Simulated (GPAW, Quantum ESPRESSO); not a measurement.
# Near-edge structure at the O K edge of CdO (Monteponite, Fm-3m)

Do two independent programs agree on the O K edge of CdO (Monteponite, Fm-3m)? The same cell and functional are run with XSpectra and with GPAW.

Main program and level: Quantum ESPRESSO 7.5; core-hole supercells, plane-wave PAW PBE (first program; GPAW 26.7.0 follows as the second).

Report form: the programs' logs are mostly left out.

**1. The starting structure**

The structure is cubic, space group Fm-3m (No. 225). Conventional cell: a = 4.699 Å, b = 4.699 Å, c = 4.699 Å, α = 90.00°, β = 90.00°, γ = 90.00°. Nearest to Cd lie 6 O at 2.35 Å. Nearest to O lie 6 Cd at 2.35 Å. Farther neighbours and most contacts between anions are not listed.

**2. The field without a hole (Quantum ESPRESSO)**

A plain self-consistent run shows whether there is a gap, which decides the set-up of the core-hole run.

The PAW data sets are made with ld1.x, with reconstruction data.

Contents of scf.in:

```
&control
   calculation='scf', prefix='x', pseudo_dir='../pp', outdir='tmp', tprnfor=.true.
/
&system
   ibrav=0, nat=2, ntyp=2, nbnd=13
   ecutwfc=50, ecutrho=560
   occupations='smearing', smearing='mv', degauss=0.015
/
&electrons
   conv_thr=2.0e-08, electron_maxstep=120
   mixing_beta=0.5
/
ATOMIC_SPECIES
Cd 1.0 Cd.pbe-n-kjpaw.UPF
O3 1.0 O.pbe-n-kjpaw.UPF
CELL_PARAMETERS angstrom
  0.00000000 2.34950000 2.34950000
  2.34950000 0.00000000 2.34950000
  2.34950000 2.34950000 0.00000000
ATOMIC_POSITIONS crystal
Cd   0.00000000 0.00000000 0.00000000
O3   0.50000000 0.50000000 0.50000000
K_POINTS automatic
10 10 10 0 0 0
```

Launch:

```bash
$ OMP_NUM_THREADS=1 mpirun --oversubscribe --bind-to none -np 4 pw.x -nk 4 -in scf.in > scf.out
```

Wall time 6.3 s (4 MPI ranks of Arm Neoverse V2, shared host); peak memory 0.09 GiB; 25 s of CPU time.

Absorbing atoms carry a label of their own (element plus a letter or digit), as the spectrum program needs them as separate species.

On this mesh the highest filled and lowest empty levels lie 0.59 eV apart, but the smearing tails reach them, so the set-up went on as for a metal, with the excited electron kept in a neutral cell.

**3. Spectrum without a core hole, O atom 2 (Quantum ESPRESSO)**

Without a hole the spectrum is the empty density of states of the right symmetry on the absorber, weighted by matrix elements. It needs only the small cell and serves as the baseline.

The absorber has 6 Cd at 2.35 Å (octahedral, site symmetry m-3m).

Contents of xspectra.in:

```
&input_xspectra
   calculation='xanes_dipole', edge='K'
   prefix='x', outdir='tmp', xiabs=2, xe0=10.2629
   xonly_plot=.false., x_save_file='xanes.sav'
   xniter=3000, xcheck_conv=20, xerror=0.005
   xcoordcrys=.false., xepsilon(1)=1, xepsilon(2)=0, xepsilon(3)=0
/
&plot
   xnepoint=413, xemin=-10, xemax=45, terminator=.true., cut_occ_states=.true.
   xgamma=0.4
/
&pseudos
   filecore='../O.wfc'
/
&cut_occ
   cut_desmooth=0.1, cut_stepl=0.05, cut_stepu=0.05, cut_ierror=1e-5
/
11 11 11 0 0 0
```

Launch:

```bash
$ OMP_NUM_THREADS=1 mpirun --oversubscribe --bind-to none -np 4 xspectra.x -nk 4 -in xspectra.in > xspectra.out
```

Elapsed: 31 s, on 4 MPI ranks; peak memory 0.14 GiB; 2.1 min of CPU time.

The O K spectrum, O atom 2, no core hole (energy from the energy zero of the input (xe0, at the border of filled and empty states); intensity scaled to a mean of 1 over the first 20 eV; the points at xe0, where the cut of filled states can leave a spike, are interpolated):

```tsv
E (eV)	intensity
-2.0	0.04
-1.5	0.04
-1.0	0.05
-0.5	0.07
0.0	0.11
0.5	0.15
1.0	0.21
1.5	0.33
2.0	0.40
2.5	0.62
3.0	0.75
3.5	1.08
4.0	1.35
4.5	1.73
5.0	1.70
5.5	1.89
6.0	1.65
6.5	1.58
7.0	1.69
7.5	1.93
8.0	2.19
8.5	2.74
9.0	2.35
9.5	2.07
10.0	1.54
10.5	1.16
11.0	0.88
11.5	0.80
12.0	1.07
12.5	1.38
13.0	1.26
13.5	0.90
14.0	0.60
14.5	0.51
15.0	0.43
15.5	0.39
16.0	0.38
16.5	0.33
17.0	0.34
17.5	0.28
18.0	0.29
18.5	0.25
19.0	0.27
19.5	0.35
20.0	0.39
20.5	0.42
21.0	0.44
21.5	0.49
22.0	0.46
22.5	0.45
23.0	0.52
23.5	0.69
24.0	1.05
24.5	1.46
25.0	1.69
25.5	2.01
26.0	2.24
26.5	2.04
27.0	1.27
27.5	0.88
28.0	0.90
28.5	1.24
29.0	0.91
29.5	0.57
30.0	0.44
30.5	0.34
31.0	0.29
31.5	0.33
32.0	0.42
```

Main maxima below 24 eV (height): 4.7 eV (1.83), 5.6 eV (1.94), 8.6 eV (2.75) and 12.6 eV (1.38). A K edge sees empty p states on the absorber.

**4. Another broadening**

The final state's lifetime shortens with energy, so measured features broaden above the edge; the saved Lanczos coefficients are redrawn with a width that grows.

Contents of xspectra_plot.in:

```
&input_xspectra
   calculation='xanes_dipole', edge='K'
   prefix='x', outdir='tmp', xiabs=2, xe0=10.2629
   xonly_plot=.true., x_save_file='xanes.sav'
   xniter=3000, xcheck_conv=20, xerror=0.005
   xcoordcrys=.false., xepsilon(1)=1, xepsilon(2)=0, xepsilon(3)=0
/
&plot
   xnepoint=413, xemin=-10, xemax=45, terminator=.true., cut_occ_states=.true.
   gamma_mode='variable', gamma_energy(1)=4, gamma_energy(2)=25, gamma_value(1)=0.3, gamma_value(2)=2.5
/
&pseudos
   filecore='../O.wfc'
/
&cut_occ
   cut_desmooth=0.1, cut_stepl=0.05, cut_stepu=0.05, cut_ierror=1e-5
/
11 11 11 0 0 0
```

Launch:

```bash
$ OMP_NUM_THREADS=1 xspectra.x -in xspectra_plot.in > xspectra_plot.out
```

Run time: 9.4 s. Hardware: 1 MPI rank; peak memory 0.13 GiB.

With a Lorentzian half width 0.3 eV up to 4 eV, rising linearly to 2.5 eV at 25 eV, the maxima are 4.7 eV (1.85), 5.6 eV (1.83) and 8.4 eV (2.19).

**5. Reference energy of the supercell (Quantum ESPRESSO)**

The photon energy needs a difference of total energies, so the cell and mesh of the coming hole run are first run without a hole.

Contents of scf.in:

```
&control
   calculation='scf', prefix='x', pseudo_dir='../pp', outdir='tmp', tprnfor=.true.
/
&system
   ibrav=0, nat=12, ntyp=2, nbnd=66
   ecutwfc=50, ecutrho=560
   occupations='smearing', smearing='mv', degauss=0.015
/
&electrons
   conv_thr=1.2e-07, electron_maxstep=120
   mixing_beta=0.5
/
ATOMIC_SPECIES
Cd 1.0 Cd.pbe-n-kjpaw.UPF
O 1.0 O.pbe-n-kjpaw.UPF
CELL_PARAMETERS angstrom
  2.34950000 4.69900000 2.34950000
  4.69900000 -2.34950000 -2.34950000
  -2.34950000 4.69900000 -2.34950000
ATOMIC_POSITIONS crystal
Cd   0.00000000 0.00000000 0.00000000
Cd   0.50000000 0.33333333 0.16666667
Cd   0.00000000 0.66666667 0.33333333
Cd   0.00000000 0.33333333 0.66666667
Cd   0.50000000 0.66666667 0.83333333
Cd   0.50000000 0.00000000 0.50000000
O    0.75000000 0.00000000 0.75000000
O    0.25000000 0.33333333 0.91666667
O    0.75000000 0.66666667 0.08333333
O    0.75000000 0.33333333 0.41666667
O    0.25000000 0.66666667 0.58333333
O    0.25000000 0.00000000 0.25000000
K_POINTS automatic
5 5 5 0 0 0
```

Launch:

```bash
$ OMP_NUM_THREADS=1 mpirun --oversubscribe --bind-to none -np 4 pw.x -nk 4 -in scf.in > scf.out
```

Elapsed: 2.6 min, on 4 MPI ranks; peak memory 0.39 GiB; 10 min of CPU time.

Reference energy: -925721.330 eV with the cores included.

**6. The atom with a core hole (Quantum ESPRESSO)**

The final state has one core electron fewer, so a PAW data set is made for an atom with that hole.

Contents of O.pbe-n-kjpaw-1sch.ld1.in:

```
&input
   title='O', zed=8., rel=1, iswitch=3, dft='PBE',
   config='1s1 2s2 2p5'
/
&inputp
   file_pseudopw='O.pbe-n-kjpaw-1sch.UPF', author='',
   lpaw=.true.,
   pseudotype=3,
   lloc=-1,
   rcloc=1.1,
   which_augfun='PSQ',
   rmatch_augfun_nc=.true.,
   nlcc=.true.,
   new_core_ps=.true.,
   rcore=0.7,
   tm=.true.,
   zval=7,
   lgipaw_reconstruction=.true., use_paw_as_gipaw=.true.
/
4
2S  1  0  2.00  0.00  1.00  1.30  0.0
2S  1  0  0.00  1.00  1.00  1.30  0.0
2P  2  1  5.00  0.00  0.90  1.35  0.0
2P  2  1  0.00  0.05  0.90  1.35  0.0
```

Launch:

```bash
$ ld1.x < O.pbe-n-kjpaw-1sch.ld1.in > O.pbe-n-kjpaw-1sch.ld1.out
```

It took 0.68 s on 1 MPI rank; peak memory 0.12 GiB.

Removing the core electron and adding it to the valence shell costs the free atom 534.9 eV.

**7. Supercell with XCH, O atom 2 (Quantum ESPRESSO)**

The holes are 5.8 Å apart. The excited electron is kept in the cell, where it fills the lowest empty states and screens the hole.

Changes to scf.in since step 5:

```diff
@@ -4,3 +4,3 @@
 &system
-   ibrav=0, nat=12, ntyp=2, nbnd=66
+   ibrav=0, nat=12, ntyp=3, nbnd=68
    ecutwfc=50, ecutrho=560
@@ -14,2 +14,3 @@
 Cd 1.0 Cd.pbe-n-kjpaw.UPF
+O0 1.0 O.pbe-n-kjpaw-1sch.UPF
 O 1.0 O.pbe-n-kjpaw.UPF
@@ -26,3 +27,3 @@
 Cd   0.50000000 0.00000000 0.50000000
-O    0.75000000 0.00000000 0.75000000
+O0   0.75000000 0.00000000 0.75000000
 O    0.25000000 0.33333333 0.91666667
```

Launch:

```bash
$ OMP_NUM_THREADS=1 mpirun --oversubscribe --bind-to none -np 4 pw.x -nk 4 -in scf.in > scf.out
```

Wall time 2.7 min (4 MPI ranks); peak memory 0.41 GiB; 11 min of CPU time.

Energy with the hole: -925183.841 eV, cores included.

**8. Spectrum with XCH, O atom 2 (Quantum ESPRESSO)**

The Lanczos recursion gives the spectrum without computing empty bands; each polarisation needs a run of its own on the full k mesh. xe0 is set between filled and empty states, and states below it are cut, here at the Fermi level, which holds the excited electron. The file of filecore holds the core orbital, taken from the hole-free data set.

Changes to xspectra.in since step 3:

```diff
@@ -2,3 +2,3 @@
    calculation='xanes_dipole', edge='K'
-   prefix='x', outdir='tmp', xiabs=2, xe0=10.2629
+   prefix='x', outdir='tmp', xiabs=2, xe0=12.7004
    xonly_plot=.false., x_save_file='xanes.sav'
@@ -17,2 +17,2 @@
 /
-11 11 11 0 0 0
+6 6 6 0 0 0
```

xspectra_1.in, as its differences from xspectra.in of step 8:

```diff
@@ -5,3 +5,3 @@
    xniter=3000, xcheck_conv=20, xerror=0.005
-   xcoordcrys=.false., xepsilon(1)=1, xepsilon(2)=0, xepsilon(3)=0
+   xcoordcrys=.false., xepsilon(1)=0, xepsilon(2)=1, xepsilon(3)=0
 /
```

Launch:

```bash
$ OMP_NUM_THREADS=1 mpirun --oversubscribe --bind-to none -np 4 xspectra.x -nk 4 -in xspectra.in > xspectra.out
```

Run time: 5.2 min. Hardware: 4 MPI ranks; peak memory 0.3 GiB.

The O K spectrum, O atom 2, excited-electron core hole (neutral cell) (energy from the energy zero of the input (xe0, at the border of filled and empty states); intensity scaled to a mean of 1 over the first 20 eV; the points at xe0, where the cut of filled states can leave a spike, are interpolated):

```tsv
E (eV)	intensity
-2.00	0.08
-1.25	0.13
-0.50	0.24
0.25	0.69
1.00	1.28
1.75	1.99
2.50	2.11
3.25	1.92
4.00	1.85
4.75	1.90
5.50	2.09
6.25	1.80
7.00	1.35
7.75	0.90
8.50	0.68
9.25	0.86
10.00	1.20
10.75	0.78
11.50	0.48
12.25	0.41
13.00	0.37
13.75	0.37
14.50	0.32
15.25	0.32
16.00	0.31
16.75	0.39
17.50	0.53
18.25	0.61
19.00	0.70
19.75	0.71
20.50	1.00
21.25	1.84
22.00	2.52
22.75	2.51
23.50	2.07
24.25	1.16
25.00	0.76
25.75	1.04
26.50	0.72
27.25	0.46
28.00	0.34
28.75	0.38
29.50	0.57
30.25	0.84
31.00	0.97
31.75	1.21
```

Main maxima below 24 eV (height): 2.7 eV (2.12), 4.3 eV (2.01), 5.6 eV (2.12), 9.9 eV (1.21) and 22.4 eV (2.56). 

The total-energy difference is 537.49 eV. One term is added: -8.91 eV, since the hole is spin-paired here and a spin-polarised one costs that much less in the free atom (computed apart). The photon energy is then 528.58 eV. The functional leaves an error of a few eV in such absolute values.

**9. Another broadening**

Changes to xspectra_plot.in since step 4:

```diff
@@ -2,3 +2,3 @@
    calculation='xanes_dipole', edge='K'
-   prefix='x', outdir='tmp', xiabs=2, xe0=10.2629
+   prefix='x', outdir='tmp', xiabs=2, xe0=12.7004
    xonly_plot=.true., x_save_file='xanes.sav'
@@ -17,2 +17,2 @@
 /
-11 11 11 0 0 0
+6 6 6 0 0 0
```

Launch:

```bash
$ OMP_NUM_THREADS=1 xspectra.x -in xspectra_plot.in > xspectra_plot.out
```

It took 6 s on 1 MPI rank; peak memory 0.04 GiB.

With a Lorentzian half width 0.3 eV up to 4 eV, rising linearly to 2.5 eV at 25 eV, the maxima are 2.0 eV (2.06), 2.7 eV (2.09), 4.3 eV (1.97), 5.6 eV (1.94), 9.8 eV (0.91) and 22.3 eV (1.33).

**10. The field without a hole (GPAW)**

The second program starts from its own ground state, on the same cell and functional.

Contents of scf.py:

```python
import numpy as np
from ase import Atoms
from ase.parallel import parprint, paropen
from gpaw import GPAW, PW, FermiDirac, Mixer, MixerDif, setup_paths
from gpaw.test import gen
setup_paths.insert(0, '.')
gen('O', name='nch1s', xcname='PBE', corehole=(1, 0, 0), write_xml=True)
from gpaw.mpi import world
world.barrier()

atoms = Atoms('CdO',
    cell=[[0, 2.3495, 2.3495],
     [2.3495, 0, 2.3495],
     [2.3495, 2.3495, 0]],
    scaled_positions=[[0, 0, 0],
     [0.5, 0.5, 0.5]],
    pbc=True)
atoms.calc = calc = GPAW(legacy_gpaw=True, mode=PW(500), xc='PBE', setups={1: 'nch1s'},
    kpts={'size': (9, 9, 9), 'gamma': True}, occupations=FermiDirac(0.05),
    charge=0, mixer=Mixer(0.1, 5, 50), maxiter=150,
    convergence={'density': 0.0001}, txt='scf.txt')
energy = atoms.get_potential_energy() + calc.get_reference_energy()
ef = calc.get_fermi_level()
out = dict(energy=energy, fermi=ef, forces=atoms.get_forces().tolist())
parprint(f'all-electron energy {energy:.4f} eV, Fermi level {ef:.4f} eV')
ev = np.array([[calc.get_eigenvalues(k, s) for k in range(len(calc.get_ibz_k_points()))] for s in range(calc.get_number_of_spins())])
out['homo'], out['lumo'], out['counts'] = ev[ev < ef].max(), ev[ev > ef].min(), sorted(set((ev < ef).sum((0, 2)).tolist()))
out['filled'] = (ev[:, 0] < ef).sum(1).tolist()
import json
with paropen('out.json', 'w') as f:
    json.dump(out, f)
```

Launch:

```bash
$ OMP_NUM_THREADS=1 mpirun -n 4 gpaw python scf.py
```

The mesh shows no gap, so the system is treated as a metal and the core electron is put at the Fermi level (neutral cell).

**11. Spectrum without a core hole, O atom 2 (GPAW)**

Without a hole the spectrum is the empty density of states of the right symmetry on the absorber, weighted by matrix elements. It needs only the small cell and serves as the baseline. The data set with a hole of occupation 0 only carries the core orbital.

Contents of xas.py:

```python
import numpy as np
from ase import Atoms
from ase.parallel import parprint, paropen
from gpaw import GPAW, PW, FermiDirac, Mixer, MixerDif, setup_paths
from gpaw.test import gen
setup_paths.insert(0, '.')
gen('O', name='nch1s', xcname='PBE', corehole=(1, 0, 0), write_xml=True)
from gpaw.mpi import world
world.barrier()

atoms = Atoms('CdO',
    cell=[[0, 2.3495, 2.3495],
     [2.3495, 0, 2.3495],
     [2.3495, 2.3495, 0]],
    scaled_positions=[[0, 0, 0],
     [0.5, 0.5, 0.5]],
    pbc=True)
atoms.calc = calc = GPAW(legacy_gpaw=True, mode=PW(500), xc='PBE', setups={1: 'nch1s'},
    kpts={'size': (12, 12, 12), 'gamma': True}, occupations=FermiDirac(0.1),
    charge=0, mixer=Mixer(0.1, 5, 50), maxiter=150,
    convergence={'density': 0.0001}, txt='scf.txt')
energy = atoms.get_potential_energy() + calc.get_reference_energy()
ef = calc.get_fermi_level()
out = dict(energy=energy, fermi=ef, forces=atoms.get_forces().tolist())
parprint(f'all-electron energy {energy:.4f} eV, Fermi level {ef:.4f} eV')
ev = np.array([[calc.get_eigenvalues(k, s) for k in range(len(calc.get_ibz_k_points()))] for s in range(calc.get_number_of_spins())])
out['homo'], out['lumo'], out['counts'] = ev[ev < ef].max(), ev[ev > ef].min(), sorted(set((ev < ef).sum((0, 2)).tolist()))
out['filled'] = (ev[:, 0] < ef).sum(1).tolist()

from ase.units import Ha
from gpaw.xas import dipole_matrix_elements
nb = int(calc.get_number_of_electrons() / 2) + 19
top = nb
nscf = calc.fixed_density(kpts={'size': (8, 8, 8), 'gamma': True},
    convergence={'eigenstates': 1.0}, txt='nscf.txt')
nscf.diagonalize_full_hamiltonian(nbands=nb)
cell = atoms.cell.array
ops = [cell.T @ U.T @ np.linalg.inv(cell.T) for U in nscf.wfs.kd.symmetry.op_scc]
E = np.arange(-25, 34, 0.1)
fwhm = np.interp(E, [4, 25], [0.9, 3.5])
Y, X, zero, highest = 0, 0, 1e9, 1e9
for spin in range(nscf.get_number_of_spins()):
    wfs = nscf.wfs
    A = dipole_matrix_elements(wfs.setups[1])
    eps = np.zeros((wfs.kd.nibzkpts, nb))
    d = np.zeros((3, A.shape[1], wfs.kd.nibzkpts, nb), complex)
    for kpt in wfs.kpt_u:
        if kpt.s == spin and 1 in kpt.P_ani:
            eps[kpt.k] = kpt.eps_n * Ha
            d[:, :, kpt.k] = (kpt.weight * wfs.nspins / 2) ** 0.5 * np.inner(A, kpt.P_ani[1])
    world.sum(eps)
    world.sum(d)
    T = np.einsum('amkn,bmkn->abkn', d, d.conj()).real
    T = sum(np.einsum('ai,ijkn,bj->abkn', R, T, R) for R in ops) / len(ops)
    empty = eps > ef
    zero, highest = min(zero, eps[empty].min()), min(highest, eps[:, top - 1].min())
    lines = [(eps, T, empty)] if spin == 0 else lines + [(eps, T, empty)]
for eps, T, empty in lines:
    f = np.einsum('aakn->akn', T).reshape(3, -1)
    x = eps.ravel() - zero
    w = np.interp(x, E, fwhm) / 2.35482
    g = np.exp(-0.5 * ((E[:, None] - x) / w) ** 2) / (w * (2 * np.pi) ** 0.5)
    Y = Y + (f * empty.ravel()) @ g.T
    X = X + (f * ~empty.ravel()) @ g.T
out.update(E=E.round(2).tolist(), xas=Y.tolist(), xes=X.tolist(), zero=zero, valid=highest - zero, nk=len(eps), nb=nb)
for i in range(0, len(E), 10):
    parprint(f'{E[i]:7.2f}', *(f'{v:10.3e}' for v in Y[:, i]))
import json
with paropen('out.json', 'w') as f:
    json.dump(out, f)
```

Launch:

```bash
$ OMP_NUM_THREADS=1 mpirun -n 4 gpaw python xas.py
```

The O K spectrum, O atom 2, no core hole (energy from the lowest empty level; intensity scaled to a mean of 1 over the first 20 eV):

```tsv
E (eV)	intensity
-2.0	0.00
-1.5	0.00
-1.0	0.00
-0.5	0.05
0.0	0.15
0.5	0.17
1.0	0.26
1.5	0.53
2.0	0.59
2.5	0.81
3.0	1.51
3.5	1.60
4.0	1.99
4.5	2.04
5.0	1.55
5.5	1.63
6.0	1.65
6.5	1.82
7.0	2.37
7.5	2.77
8.0	2.63
8.5	2.14
9.0	1.61
9.5	1.15
10.0	0.86
10.5	0.84
11.0	1.00
11.5	1.16
12.0	1.15
12.5	0.96
13.0	0.70
13.5	0.49
14.0	0.38
14.5	0.34
15.0	0.31
15.5	0.29
16.0	0.27
16.5	0.25
17.0	0.24
17.5	0.25
18.0	0.26
18.5	0.29
19.0	0.33
19.5	0.37
20.0	0.41
20.5	0.47
21.0	0.54
21.5	0.66
22.0	0.83
22.5	1.04
23.0	1.27
23.5	1.49
24.0	1.66
24.5	1.75
25.0	1.76
25.5	1.67
26.0	1.53
26.5	1.35
27.0	1.16
27.5	0.97
28.0	0.80
28.5	0.65
29.0	0.54
29.5	0.48
30.0	0.47
30.5	0.50
31.0	0.58
31.5	0.69
32.0	0.81
```

Main maxima below 24 eV (height): 4.3 eV (2.16), 7.6 eV (2.79) and 11.7 eV (1.18). 

The same matrix elements for filled bands give the O K emission of O atom 2 (ground-state approximation; energy from the lowest empty level, largest value 1):

```tsv
E (eV)	emission
-24.00	0.00
-23.25	0.00
-22.50	0.00
-21.75	0.00
-21.00	0.00
-20.25	0.00
-19.50	0.00
-18.75	0.00
-18.00	0.00
-17.25	0.00
-16.50	0.00
-15.75	0.00
-15.00	0.00
-14.25	0.00
-13.50	0.00
-12.75	0.00
-12.00	0.00
-11.25	0.00
-10.50	0.00
-9.75	0.00
-9.00	0.01
-8.25	0.19
-7.50	0.18
-6.75	0.03
-6.00	0.00
-5.25	0.10
-4.50	0.56
-3.75	0.46
-3.00	0.72
-2.25	1.00
-1.50	0.89
-0.75	0.29
0.00	0.01
0.75	0.00
1.50	0.00
2.25	0.00
3.00	0.00
```

Emission maxima: -7.8 eV (0.25), -4.4 eV (0.59) and -2.4 eV (1.00).

**12. Reference energy of the supercell (GPAW)**

Total energies of two programs can't be mixed, so the cell and mesh of GPAW's hole run get a reference energy of their own.

Changes to scf.py since step 10:

```diff
@@ -10,11 +10,21 @@
 
-atoms = Atoms('CdO',
-    cell=[[0, 2.3495, 2.3495],
-     [2.3495, 0, 2.3495],
-     [2.3495, 2.3495, 0]],
+atoms = Atoms('Cd6O6',
+    cell=[[2.3495, 4.699, 2.3495],
+     [4.699, -2.3495, -2.3495],
+     [-2.3495, 4.699, -2.3495]],
     scaled_positions=[[0, 0, 0],
-     [0.5, 0.5, 0.5]],
+     [0.5, 0.33333333, 0.16666667],
+     [0, 0.66666667, 0.33333333],
+     [0, 0.33333333, 0.66666667],
+     [0.5, 0.66666667, 0.83333333],
+     [0.5, 0, 0.5],
+     [0.75, 0, 0.75],
+     [0.25, 0.33333333, 0.91666667],
+     [0.75, 0.66666667, 0.08333333],
+     [0.75, 0.33333333, 0.41666667],
+     [0.25, 0.66666667, 0.58333333],
+     [0.25, 0, 0.25]],
     pbc=True)
-atoms.calc = calc = GPAW(legacy_gpaw=True, mode=PW(500), xc='PBE', setups={1: 'nch1s'},
-    kpts={'size': (9, 9, 9), 'gamma': True}, occupations=FermiDirac(0.05),
+atoms.calc = calc = GPAW(legacy_gpaw=True, mode=PW(500), xc='PBE', setups={6: 'nch1s'},
+    kpts={'size': (4, 4, 4), 'gamma': True}, occupations=FermiDirac(0.1),
     charge=0, mixer=Mixer(0.1, 5, 50), maxiter=150,
```

Launch:

```bash
$ OMP_NUM_THREADS=1 mpirun -n 4 gpaw python scf.py
```

Reference energy: -925330.142 eV with the cores included.

(Continued in part 2 of 2.)

[Logs are printed without paths, hosts, clocks, repeated set-up lines and the standing remarks that a program may print on its own settings, such as how far it seeks lower states.]

[Hosts, paths, dates, database ids (printed as entryN), source tags and the programs' standing remarks are cut or masked in the printed files.]

[Lists of maxima count a maximum above −3 eV only where it reaches 4 % of the highest in the window and stands out from its surroundings by 2 % of it (1.5 % where it reaches 55 %); shoulders and weaker maxima are passed over, and of the rest the first, up to two pre-edge ones and the few strongest are named.]
